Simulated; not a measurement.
# ZnBr2 (model structure): second-harmonic generation and kin

Aim: the second-order susceptibility of ZnBr2 (model structure), which has no centre of inversion. The structure is a model built here, which may or may not match a known phase.

Program: an electronic-structure code. Level of theory: DFT, PBE, plane-wave PAW, default files, scalar-relativistic, independent-particle optical response without local fields. Results are calculated unless marked as measured.

Report form: the programs' logs are mostly left out.

**1. The structure**

The cell holds 3 atoms: 2 Br and 1 Zn. Its edges and angles: a = 4.068 Å, b = 4.068 Å, c = 29.665 Å, α = 90.0°, β = 90.0°, γ = 90.0°. All Cl replaced by Br in a single layer of ZnCl2. Vacuum lies along c. The height across the vacuum is the one that the program set for its solve, not the one typed.

**2. Relaxation**

The structure was built or cut out here, so it is relaxed before any spectrum is computed.

This step: DFT, PBE, plane-wave PAW, default files, scalar-relativistic, relaxation.

Contents of input.yaml:

```yaml
crystal:
  lattice:
    - [4.06773006, 0.0, 0.0]
    - [0.0, 4.06773006, 0.0]
    - [0.0, 0.0, 18.6675]
  atoms:
    - { symbol: Br, position: [0.5, 0.0, 0.57854864] }
    - { symbol: Br, position: [0.0, 0.5, 0.42145136] }
    - { symbol: Zn, position: [0.0, 0.0, 0.5] }
  periodic: [true, true, false]
kpoints:
  mp_grid: { grid: [6, 6, 1] }
scf:
  occupations: { method: fermi_dirac, width: 0.05 }
hamiltonian:
  xc: pbe
  pseudopotentials: { kind: paw }
output:
  forces: true
  stress: true
relax:
  f_tol: 0.02
  max_steps: 50
  cell: {}
```

On the command line:

```console
> dft run input.yaml --threads 4 --pin off --max-ram 8192MiB --backend cpu --events-out ev --progress --plain --runs-dir out
```

Elapsed: 4.9 s, on 4 threads of AMD EPYC 9R45, shared host; peak memory 0.69 GiB; 17 s of CPU time.

With the open boundary the program solves in a cell lengthened to 29.7 Å along the normal; volumes below are of that cell.

Relaxation path:

```
step  energy less that of the first step (eV)  largest force component (eV/Å)  volume (Å³)
   1                                   0.0000                          0.2797       490.85
   2                                  -0.0312                          0.0126       480.83
   3                                  -0.0440                          0.0810       468.06
   4                                  -0.0509                          0.0274       453.66
   5                                  -0.0511                          0.0003       454.00
  6*                                  -0.0495                          0.0003       454.00
```

Relaxation steps marked * repeat the geometry before them on a plane-wave basis chosen anew for their cell, so energy and pressure can jump there.

The run keeps the 8 symmetry operations that it works with, so distortions that break them were not tested.

| cell as run | before | after | change |
| --- | --- | --- | --- |
| a (Å) | 4.068 | 3.912 | -3.8 % |
| b (Å) | 4.068 | 3.912 | -3.8 % |

The atoms that moved most (Å, along periodic axes as changes of fractional coordinates times the final cell, across vacuum about the mean position):

```
atom     dx     dy      dz  length
 Br1  0.000  0.000   0.015   0.015
 Br2  0.000  0.000  -0.015   0.015
```

The relaxed structure:

```xyz
3
Lattice="3.9121 0.0000 0.0000 0.0000 3.9121 0.0000 0.0000 0.0000 29.6652" Properties=species:S:1:pos:R:3
Br    1.9560    0.0000   10.8152
Br    0.0000    1.9560    7.8523
Zn    0.0000    0.0000    9.3338
```

The relaxation ends with a largest force component of 2.9e-4 eV/Å.

**3. Ground state and bands**

The self-consistent density comes first; it also tells whether there is a gap, which decides the occupations and the need for a Drude term.

This step: DFT, PBE, plane-wave PAW, default files, scalar-relativistic, ground state.

Contents of input.yaml:

```yaml
crystal:
  lattice:
    - [3.9120663248, 0.0, 0.0]
    - [0.0, 3.9120663248, 0.0]
    - [0.0, 0.0, 17.96]
  atoms:
    - { symbol: Br, position: [0.5, 0.0, 0.5824850988] }
    - { symbol: Br, position: [0.0, 0.5, 0.4175149012] }
    - { symbol: Zn, position: [0.0, 0.0, 0.5] }
kpoints:
  mp_grid: { grid: [6, 6, 1] }
  band_path:
    path: [[0.5, 0.5, 0.0], [0.0, 0.0, 0.0], [0.0, 0.5, 0.0], [0.5, 0.5, 0.0]]
    npoints: 20
scf:
  occupations: { method: fermi_dirac, width: 0.05 }
  n_extra_bands: 7
hamiltonian:
  xc: pbe
  pseudopotentials: { kind: paw }
output:
  forces: true
  stress: true
  populations: true
  write_bands: true
  write_density: true
  write_potential: true
  elf: true
  volumetric_format: npy
```

It took 1.5 s on 4 threads; peak memory 0.59 GiB.

Numbers from this step:

| Quantity | Value |
| --- | --- |
| free energy | -8888.0942 eV |
| Fermi energy | -2.336 eV |
| gap by band count | 3.385 eV |
| electrons | 26 |
| symmetry operations | 8 |
| gap on the k-mesh | 3.385 eV |
| gap on the path | 3.385 eV |
| least direct gap on the path | 3.436 eV |

There is a gap, 3.39 eV on the path.

**4. Spectrum**

The spectrum is a sum over vertical transitions between filled and empty bands at the fixed density, so many empty bands are needed.

This step: DFT, PBE, plane-wave PAW, default files, scalar-relativistic, independent-particle optical response without local fields.

input.yaml, the sections that differ from step 3:

```yaml
kpoints:
  mp_grid: { grid: [6, 6, 1] }
scf:
  occupations: { method: fixed }
output:
  optics:
    e_range: [0, 15]
    de: 0.05
    sigma: 0.15
    nscf_kmesh: { grid: [14, 14, 1] }
    bands: { spectra_wanted_up_to: 15 }
# crystal, hamiltonian: as in step 3
```

Run time: 11 s. Hardware: 4 threads; peak memory 1.1 GiB; 43 s of CPU time.

Read-outs, printed or worked out from the files:

- static polarisability along x: 1.404 Å
- onset (0.5 % absorbance, or the direct gap if higher): 3.436 eV
- strongest absorbance peak: 9.581 eV
- peak absorbance: 17.27 %
- least direct gap on the mesh: 3.436 eV
- bands summed: 61
- spectra valid up to: 20.65 eV
- program's estimate of the k-sum error in Im epsilon: 0.05 %
- electrons in the f-sum: 15.68

The absorbance of the free sheet, E ∥ x or y has structure finer than the step of the table below, so its rows give means over 0.5 eV, whole bins alone (the curve runs from 0 to 15 eV). Peaks (eV: height): 5.15: 10.4, 7.45: 11.3, 8.50: 12.6, 9.60: 17.2, 12.25: 8.19.

Table of absorbance of the free sheet, E ∥ x or y by photon energy; means over each step:

```csv
photon energy (eV),"absorbance of the free sheet, E ∥ x or y (%)"
2.5,0
3.0,0.00467
3.5,0.831
4.0,1.52
4.5,1.46
5.0,6.97
5.5,5.68
6.0,3.97
6.5,6.46
7.0,7.97
7.5,10.5
8.0,8.42
8.5,11.3
9.0,9.57
9.5,15.0
10.0,12.3
10.5,9.75
11.0,6.32
11.5,6.02
12.0,7.66
12.5,6.29
13.0,4.84
13.5,4.70
14.0,3.71
14.5,3.90
```

**5. Second-order susceptibility**

Perturbation theory gives the static χ(2) as a third derivative of the energy, with local fields and without empty bands; it vanishes with a centre of inversion.

This step: DFT, PBE, plane-wave PAW, default files, scalar-relativistic, static second-order response by perturbation theory.

input.yaml, the sections that differ from step 4:

```yaml
crystal:
  lattice:
    - [3.9120663248, 0.0, 0.0]
    - [0.0, 3.9120663248, 0.0]
    - [0.0, 0.0, 17.96]
  atoms:
    - { symbol: Br, position: [0.5, 0.0, 0.5824850988] }
    - { symbol: Br, position: [0.0, 0.5, 0.4175149012] }
    - { symbol: Zn, position: [0.0, 0.0, 0.5] }
  periodic: [true, true, false]
dielectric:
  raman: true
# kpoints, scf, hamiltonian: as in step 4
# output: removed
```

The job ended after 77 s (4 threads; peak memory 1.9 GiB; 4.7 min of CPU time).

Read-outs, printed or worked out from the files:

| Quantity | Value |
| --- | --- |
| largest chi(2) component at low energy | 1.329 nm pm/V |

Static second-order susceptibility; symmetry ties some of these components together, cell value times cell height. Chi2, by row:

```
component  χ(2) (nm·pm/V)
      xxz            1.33
      yyz           -1.33
```

**6. Results**

| Property | Result |
| --- | --- |
| gap on the path | 3.39 eV |
| least direct gap on the path | 3.44 eV |
| static polarisability along x | 1.40 Å |
| onset (0.5 % absorbance, or the direct gap if higher) | 3.44 eV |
| strongest absorbance peak | 9.58 eV |
| peak absorbance | 17.3 % |
| largest chi(2) component at low energy (second-order susceptibility) | 1.33 nm pm/V |

What this shows: The largest component at low energy is 1.33 nm pm/V. In the base spectrum excitons and phonon-assisted transitions are missing, and so are local fields; PBE gaps are as a rule too small, which pulls the onset down and the polarisability up. In the base run ε includes the program's bounded estimate of what the bands above those summed add. In the base run the cell is 18.0 Å high, and the in-plane polarisability is (ε − 1) times that height over 4π; a run in another cell uses its own height.

[Logs are printed without paths, hosts, clocks, repeated set-up lines and the standing remarks that a program may print on its own settings, such as how far it seeks lower states.]

[Hosts, paths, dates, database ids (printed as entryN), source tags and the programs' standing remarks are cut or masked in the printed files.]
